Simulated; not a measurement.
## A convergence test on AlAs (F-43m): wavefunction cutoff

How far can the wavefunction cutoff be lowered for the gap of AlAs (F-43m)?

Program: an electronic-structure code. Level of theory: DFT, PBE, plane waves, PAW; PAW set soft_1. Results are calculated unless marked as measured.

### Step 1. Set-up

Symmetry: F-43m, No. 216, cubic system. Conventional cell: a = 5.661 Å, b = 5.661 Å, c = 5.661 Å, α = 90.00°, β = 90.00°, γ = 90.00°. Al has 4 As at 2.45 Å nearest. As has 4 Al at 2.45 Å nearest. Farther neighbours are not listed.

The cell and positions come from the Crystallography Open Database and are kept as given unless a step says otherwise.

### Step 2. Wavefunction cutoff: 190 eV

Input file input.yaml:

```yaml
crystal:
  lattice:
    - [0.0, 2.8304, 2.8304]
    - [2.8304, 0.0, 2.8304]
    - [2.8304, 2.8304, 0.0]
  atoms:
    - { symbol: Al, position: [0.0, 0.0, 0.0] }
    - { symbol: As, position: [0.25, 0.25, 0.25] }
kpoints:
  mp_grid: { grid: [8, 8, 8] }
  band_path:
    path:
      - [0.0, 0.0, 0.0]
      - [-0.5, -0.5, 0.0]
      - [-0.375, -0.375, 0.25]
      - [-0.375, 0.0, 0.375]
      - [0.0, 0.0, 0.5]
      - [-0.5, -0.25, 0.25]
    npoints: 1
hamiltonian:
  xc: pbe
  pseudopotentials: { kind: paw, paw: { folder: soft_1 } }
scf:
  occupations: { method: fermi_dirac, width: 0.02 }
  n_extra_bands: 4
  max_iter: 80
output:
  eigenvalues: true
basis:
  ecutwfc: 190.0
```

Run with:

```bash
$ dft run input.yaml --threads 3 --pin off --max-ram 92160MiB --backend cuda --events-out ev --progress --plain --runs-dir out --devices 1 --max-vram 13GiB
```

Numbers of over 12 decimals in the logs are rounded to 6 here.

Log:

```text
Warning: basis.ecutwfc = 190 eV is below the records' recommended 420 eV, and the density's cutoff is lower with it unless basis.ecutrho_ratio is high enough to keep the records' density cutoff: compare with a run at a higher cutoff
Warning: basis.ecutrho_ratio 4 (ecutrho = 760 eV, dense FFT grid 18×18×18): the grid does not resolve the core-correction charge of As (measure 0.09 e/Å^2.5); warned from 0.08. The energy and each atom's force then go with where the atoms sit on the grid: [figures from the program's tests cut] If this deck is also warned that a cutoff or its ratio is below what is recommended, mend that before anything below. First try basis.xc_grid, which is 1 on this run (the dense grid itself), where it is not refused (2, then 3). Above 1 the core-correction charge is laid on the exchange–correlation grid, and this warning is never given, whether or not the level is enough: [rest of the remark cut]
scf.n_extra_bands = 4 over 9 filled bands (N_el = 18.0): the run solves 13 bands
GPUs: using 1 of 1 available (devices: 1).
Engine: dft, x86_64-unknown-linux-gnu
Pseudopotentials: kind: paw
Pseudopotential: Al, paw, valence charge 3, recommended cutoff 420 eV (normal), soft_1/Al.paw
Pseudopotential: As, paw, valence charge 15, recommended cutoff 420 eV (normal), soft_1/As.paw
Functional definition: PBE
  parameter kappa = 0.804
  parameter beta = 0.066725
  exchange = pbe_x(kappa = kappa, mu = beta*pi^2/3)
  correlation = pbe_c(beta = beta)
device memory: the entry about to start is reckoned to put 0.6 GiB on a device that reports 43.3 GiB free (of which the cap on the GPU budget leaves the run 13.0 GiB)
GPU FFT provider: cuFFT
GPU libraries: cuBLAS 13.8.2, cuFFT 12.4.0, cuSOLVER 12.3.4
Crystal: 2 atoms, lattice volume = 45.350 Å³
Basis set: ecut = 190 eV, 283 PW (Γ)
Bands: 13, of which v1, the nominal top of the filled ones, is band 9 counted from 1 (8 counted from 0)
Symmetry: 24 space group operations
Space group: F-43m (ITA 216), of the structure as read, at distance tolerance 3.6e-5 Å
k-points: 29 of 512 (time reversal used)
Non-local potential: Al, projectors of the file, l = 0: 2, l = 1: 2, l = 2: 1
Non-local potential: As, projectors of the file, l = 0: 2, l = 1: 2, l = 2: 3, l = 3: 1
PAW form: soft (Blöchl's): semilocal exchange-correlation on the pseudo side does not see the compensation charge
PAW one-centre angular grid: Al, 110 points (default); XC on 64 Gauss nodes
PAW one-centre angular grid: As, 590 points (default); XC on 64 Gauss nodes
Initial density: superposition of atomic densities (chi_scale 0.1, normalization cell, long waves kept (reshape's long-wave potential 0.00 eV rms))
Initial wavefunctions: pseudopotential atomic-orbital guess
GPU buffer pool allocated for 5832 grid points (all kernels)
GPU transforms: local potential and band sums: pruned to the plane-wave sphere, on 18×18×18
Functional: x = pbe(κ = 0.804, μ = 0.219515), c = pbe(β = 0.066725)
SCF iter   1: F=—  HF=-5389.155334 eV  |F-HF|=—  |Δ(HF+E_count)|=         —  Δρ=3.93e-2  dr2=6.76e-1  ethr=3.10e-3  ⟨swp⟩=4.4  Hψ=2017  notcnv=0
preconditioner: auto → none  [insulator: Δε(μ)=1.870 eV  Ē_g=10.244 eV  σ=0.020 eV  W_gap=1.00  n_scr=14 (ndim 8)  ℏωp=15.6 eV  f_vac=0.000  D(μ)=0.00/eV (n_scr^D=0)  ε∞_Penn≈3.3]
SCF iter   2: F=—  HF=-5387.503573 eV  |F-HF|=—  |Δ(HF+E_count)|=    1.65e0  Δρ=1.78e-2  dr2=1.70e-1  ethr=3.10e-3  ⟨swp⟩=2.0  Hψ=982  notcnv=0
SCF iter   3: F=—  HF=-5387.291610 eV  |F-HF|=—  |Δ(HF+E_count)|=   2.12e-1  Δρ=5.41e-3  dr2=1.25e-2  ethr=9.46e-4  ⟨swp⟩=2.0  Hψ=754  notcnv=0
SCF iter   4: F=—  HF=-5387.286907 eV  |F-HF|=—  |Δ(HF+E_count)|=   4.70e-3  Δρ=1.48e-3  dr2=6.16e-4  ethr=6.97e-5  ⟨swp⟩=2.9  Hψ=976  notcnv=0
SCF iter   5: F=—  HF=-5387.286853 eV  |F-HF|=—  |Δ(HF+E_count)|=   5.35e-5  Δρ=2.91e-4  dr2=1.39e-5  ethr=3.42e-6  ⟨swp⟩=2.0  Hψ=479  notcnv=0
SCF iter   6: F=—  HF=-5387.286878 eV  |F-HF|=—  |Δ(HF+E_count)|=   2.41e-5  Δρ=2.11e-5  dr2=1.02e-7  ethr=7.73e-8  ⟨swp⟩=3.0  Hψ=679  notcnv=0
SCF iter   7: F=-5387.286878 eV  HF=-5387.286878 eV  |F-HF|=3.33e-10  |Δ(HF+E_count)|=   1.73e-7  Δρ=9.89e-7  dr2=5.27e-10  ethr=5.56e-10  ⟨swp⟩=3.0  Hψ=1246  notcnv=0
SCF 1 converged in 7 iterations: F = -5387.286878 eV  dr2 = 5.27e-10
[...]
device memory: the entry about to start is reckoned to put 0.6 GiB on a device that reports 43.1 GiB free (of which the cap on the GPU budget leaves the run 13.0 GiB)
NSCF: frozen V_eff on 6 k-points
SCF converged after 7 iterations
Free energy (F): -5387.286878 eV
Harris-Foulkes:  -5387.286878 eV  (|F-HF|=3.33e-10)
Internal energy: -5387.286878 eV  (E = F + TS)
E sigma→0 (E₀):  -5387.286878 eV
Fermi energy:    6.764932 eV
--- Per-component energies (eV) ---
  E_band       = -321.057486
  E_kinetic    = 123.685198
  E_local      = -2393.335537  (includes V_loc(G=0)·N_el)
  E_nonlocal   = -321.114326
  E_hartree    = 1308.936207
  E_xc         = -108.803577
  E_vxc        = -103.726430  (∫ρ·V_xc dr)
  E_paw        = -2540.276243  (= ΣΔE_a)
  E_vpaw       = -244.395440  (= ΣTr[D̂ρ^β])
  E_aug_tail   = -0.042540  (compensation charges beyond the density's cutoff)
  E_ewald      = -1456.336059
  E_smearing   = -0.000000  (= −TS)
  E_closure    = -0.000000  (closes the sum)
  Σ components = -5387.286878   (vs F -5387.286878, Δ=0.00e0)
--- Band table (eV; the first three rows and the last of 29) ---
  k-point 0: bands = [... 5 lower, -5.9612, 5.9754, 5.9754, 5.9754, 7.8084, 10.6273, 10.6273, 10.6273]
  k-point 1: bands = [... 5 lower, -5.8085, 4.5324, 5.8273, 5.8273, 8.6775, 10.8630, 10.9212, 10.9212]
  k-point 2: bands = [... 5 lower, -5.3964, 2.6019, 5.5282, 5.5282, 8.6248, 11.2295, 11.2295, 12.4308]
  k-point 28: bands = [... 5 lower, -4.0346, 0.9331, 2.8822, 3.2523, 10.3789, 11.7277, 11.8581, 12.4321]
```

It took 3.4 s on 1 × NVIDIA H100 80GB HBM3 (shared by 6 runs) with 3 threads of AMD EPYC 7R13 (Zen 3), shared host; peak memory 0.88 GiB.

This step gave:

| Item | Value |
| --- | --- |
| gap | 1.579 eV |
| valence top at | Γ |
| conduction bottom at | X |
| least direct gap | 1.833 eV |

The gap is indirect, with the least direct gap 0.25 eV higher.

### Step 3. Wavefunction cutoff: 290 eV

Changes to input.yaml since step 2:

```diff
@@ -23,3 +23,3 @@
 scf:
-  occupations: { method: fermi_dirac, width: 0.02 }
+  occupations: { method: fixed }
   n_extra_bands: 4
@@ -29,2 +29,2 @@
 basis:
-  ecutwfc: 190.0
+  ecutwfc: 290.0
```

Log:

```text
[...]
GPUs: using 1 of 1 available (devices: 1).
[...]
GPU FFT provider: cuFFT
GPU libraries: cuBLAS 13.8.2, cuFFT 12.4.0, cuSOLVER 12.3.4
Crystal: 2 atoms, lattice volume = 45.350 Å³
Basis set: ecut = 290 eV, 531 PW (Γ)
Bands: 13, of which v1, the nominal top of the filled ones, is band 9 counted from 1 (8 counted from 0)
[... 1 set-up line as in the run before ...]
[...]
Fermi energy:    6.109644 eV
[...]
--- Band table (eV; the first three rows and the last of 29) ---
  k-point 0: bands = [... 5 lower, -5.7575, 6.1096, 6.1096, 6.1096, 8.1540, 10.4229, 10.4229, 10.4229]
  k-point 1: bands = [... 5 lower, -5.6046, 4.6860, 5.9504, 5.9504, 8.9058, 10.7042, 10.7042, 10.8280]
  k-point 2: bands = [... 5 lower, -5.1809, 2.7304, 5.6354, 5.6354, 8.7348, 11.0461, 11.0461, 12.5720]
  k-point 28: bands = [... 5 lower, -3.7625, 1.0304, 2.9427, 3.3003, 10.4437, 11.7654, 11.8344, 12.1902]
[key lines of the parts left out:]
SCF converged after 7 iterations
Free energy (F): -5394.481201 eV
```

It took 5.5 s on 1 × NVIDIA H100 80GB HBM3 (shared by 6 runs) with 3 threads; peak memory 0.86 GiB; 4.8 s of CPU time.

This step gave:

* gap: 1.455 eV
* valence top at: Γ
* conduction bottom at: X
* least direct gap: 2.044 eV

The gap is 1.455 eV, −0.124 eV from the run before at this level.

### Step 4. Wavefunction cutoff: 420 eV (the default)

input.yaml, the sections that differ from step 3:

```yaml
kpoints:
  mp_grid: { grid: [8, 8, 8] }
  band_path:
    path:
      - [[0.0, 0.0, 0.0], [-0.5, -0.5, 0.0], [-0.375, -0.375, 0.25]]
      - [[-0.375, 0.0, 0.375], [0.0, 0.0, 0.0], [0.0, 0.0, 0.5], [-0.5, -0.25, 0.25], [-0.5, -0.5, 0.0]]
    npoints: 10
scf:
  occupations: { method: fermi_dirac, width: 0.02 }
  n_extra_bands: 4
output:
  eigenvalues: true
  write_density: true
  write_potential: true
  elf: true
  volumetric_format: npy
# crystal, hamiltonian: as in step 3
# basis: removed
```

Log:

```text
[...]
GPUs: using 1 of 1 available (devices: 1).
[...]
GPU FFT provider: cuFFT
GPU libraries: cuBLAS 13.8.2, cuFFT 12.4.0, cuSOLVER 12.3.4
Crystal: 2 atoms, lattice volume = 45.350 Å³
Basis set: ecut = 420 eV, 893 PW (Γ)
Bands: 13, of which v1, the nominal top of the filled ones, is band 9 counted from 1 (8 counted from 0)
[... 1 set-up line as in the run before ...]
[...]
Fermi energy:    6.832437 eV
[...]
--- Band table (eV; the first three rows and the last of 29) ---
  k-point 0: bands = [... 5 lower, -5.7517, 6.1098, 6.1098, 6.1098, 8.1662, 10.4135, 10.4135, 10.4135]
  k-point 1: bands = [... 5 lower, -5.5992, 4.6870, 5.9498, 5.9498, 8.9120, 10.6947, 10.6947, 10.8166]
  k-point 2: bands = [... 5 lower, -5.1762, 2.7319, 5.6336, 5.6336, 8.7349, 11.0344, 11.0344, 12.5668]
  k-point 28: bands = [... 5 lower, -3.7583, 1.0346, 2.9419, 3.2974, 10.4384, 11.7611, 11.8253, 12.1765]
[key lines of the parts left out:]
SCF converged after 7 iterations
Free energy (F): -5394.610024 eV
```

The job ended after 4.9 s (1 × NVIDIA H100 80GB HBM3 (shared by 6 runs) with 3 threads; peak memory 0.89 GiB; 3.4 s of CPU time).

This step gave:

```yaml
gap: 1.445 eV
valence_top_at: Γ
conduction_bottom_at: X
least_direct_gap: 2.056 eV
```

The gap is 1.445 eV, −0.010 eV from the run before at this level.

### Step 5. Wavefunction cutoff: 630 eV

input.yaml, the sections that differ from step 4:

```yaml
kpoints:
  mp_grid: { grid: [8, 8, 8] }
  band_path:
    path:
      - [0.0, 0.0, 0.0]
      - [-0.5, -0.5, 0.0]
      - [-0.375, -0.375, 0.25]
      - [-0.375, 0.0, 0.375]
      - [0.0, 0.0, 0.5]
      - [-0.5, -0.25, 0.25]
    npoints: 1
scf:
  occupations: { method: fixed }
  n_extra_bands: 4
  max_iter: 80
basis:
  ecutwfc: 630.0
# crystal, hamiltonian, output: as in step 4
```

Log:

```text
[...]
GPUs: using 1 of 1 available (devices: 1).
[...]
GPU FFT provider: cuFFT
GPU libraries: cuBLAS 13.8.2, cuFFT 12.4.0, cuSOLVER 12.3.4
Crystal: 2 atoms, lattice volume = 45.350 Å³
Basis set: ecut = 630 eV, 1639 PW (Γ)
Bands: 13, of which v1, the nominal top of the filled ones, is band 9 counted from 1 (8 counted from 0)
[... 1 set-up line as in the run before ...]
[...]
Fermi energy:    6.109751 eV
[...]
--- Band table (eV; the first three rows and the last of 29) ---
  k-point 0: bands = [... 5 lower, -5.7518, 6.1098, 6.1098, 6.1098, 8.1661, 10.4133, 10.4133, 10.4133]
  k-point 1: bands = [... 5 lower, -5.5993, 4.6869, 5.9497, 5.9497, 8.9119, 10.6944, 10.6944, 10.8164]
  k-point 2: bands = [... 5 lower, -5.1762, 2.7319, 5.6335, 5.6335, 8.7347, 11.0342, 11.0342, 12.5666]
  k-point 28: bands = [... 5 lower, -3.7583, 1.0345, 2.9418, 3.2973, 10.4382, 11.7610, 11.8250, 12.1762]
[key lines of the parts left out:]
SCF converged after 7 iterations
Free energy (F): -5394.610770 eV
```

Elapsed: 5.7 s, on 1 × NVIDIA H100 80GB HBM3 (shared by 6 runs) with 3 threads; peak memory 0.88 GiB; 4.8 s of CPU time.

Numbers from this step:

```
gap                  : 1.445 eV
valence top at       : Γ
conduction bottom at : X
least direct gap     : 2.056 eV
```

The gap is 1.445 eV, as in the run before at this level.

### Step 6. The series

Differences are against the last row; a negative gap means that bands overlap, and a run with a band path holds that path's time. Times are wall times on 1 × NVIDIA H100 80GB HBM3 (shared by 6 runs) with 3 threads of AMD EPYC 7R13 (Zen 3), shared host, good to a factor of about two.

```csv
wavefunction cutoff,gap (eV),direct gap (eV),gap error (eV),energy error (meV/atom),irreducible k,time
190 eV,1.579,1.833,+0.134,+3661.9,29,3.4 s
290 eV,1.455,2.044,+0.010,+64.8,29,5.5 s
420 eV,1.445,2.056,+0.0001,+0.4,29,4.9 s
630 eV,1.445,2.056,+0.000,+0.0,29,5.7 s
```

### Step 7. Summary of results

- 190 eV: 1.579 eV
- 290 eV: 1.455 eV
- 420 eV: 1.445 eV
- 630 eV: 1.445 eV

The gap holds to 0.02 eV from 290 eV on. At 190 eV the gap is off by +0.134 eV and the energy by +3662 meV/atom.

[Paths, hosts, dates, memory and timing lines, banners, echoed tables and standing remarks are left out of the program output.]

[Logs are printed without paths, hosts, clocks, repeated set-up lines and the standing remarks that a program may print on its own settings, such as how far it seeks lower states.]

[Runs of the session that timed out or met a known fault of the program may be left out.]

[Cells called generated may have been cut or substituted from an entry of the Crystallography Open Database or the Materials Project.]

[Hosts, paths, dates, database ids (printed as entryN), source tags and the programs' standing remarks are cut or masked in the printed files.]
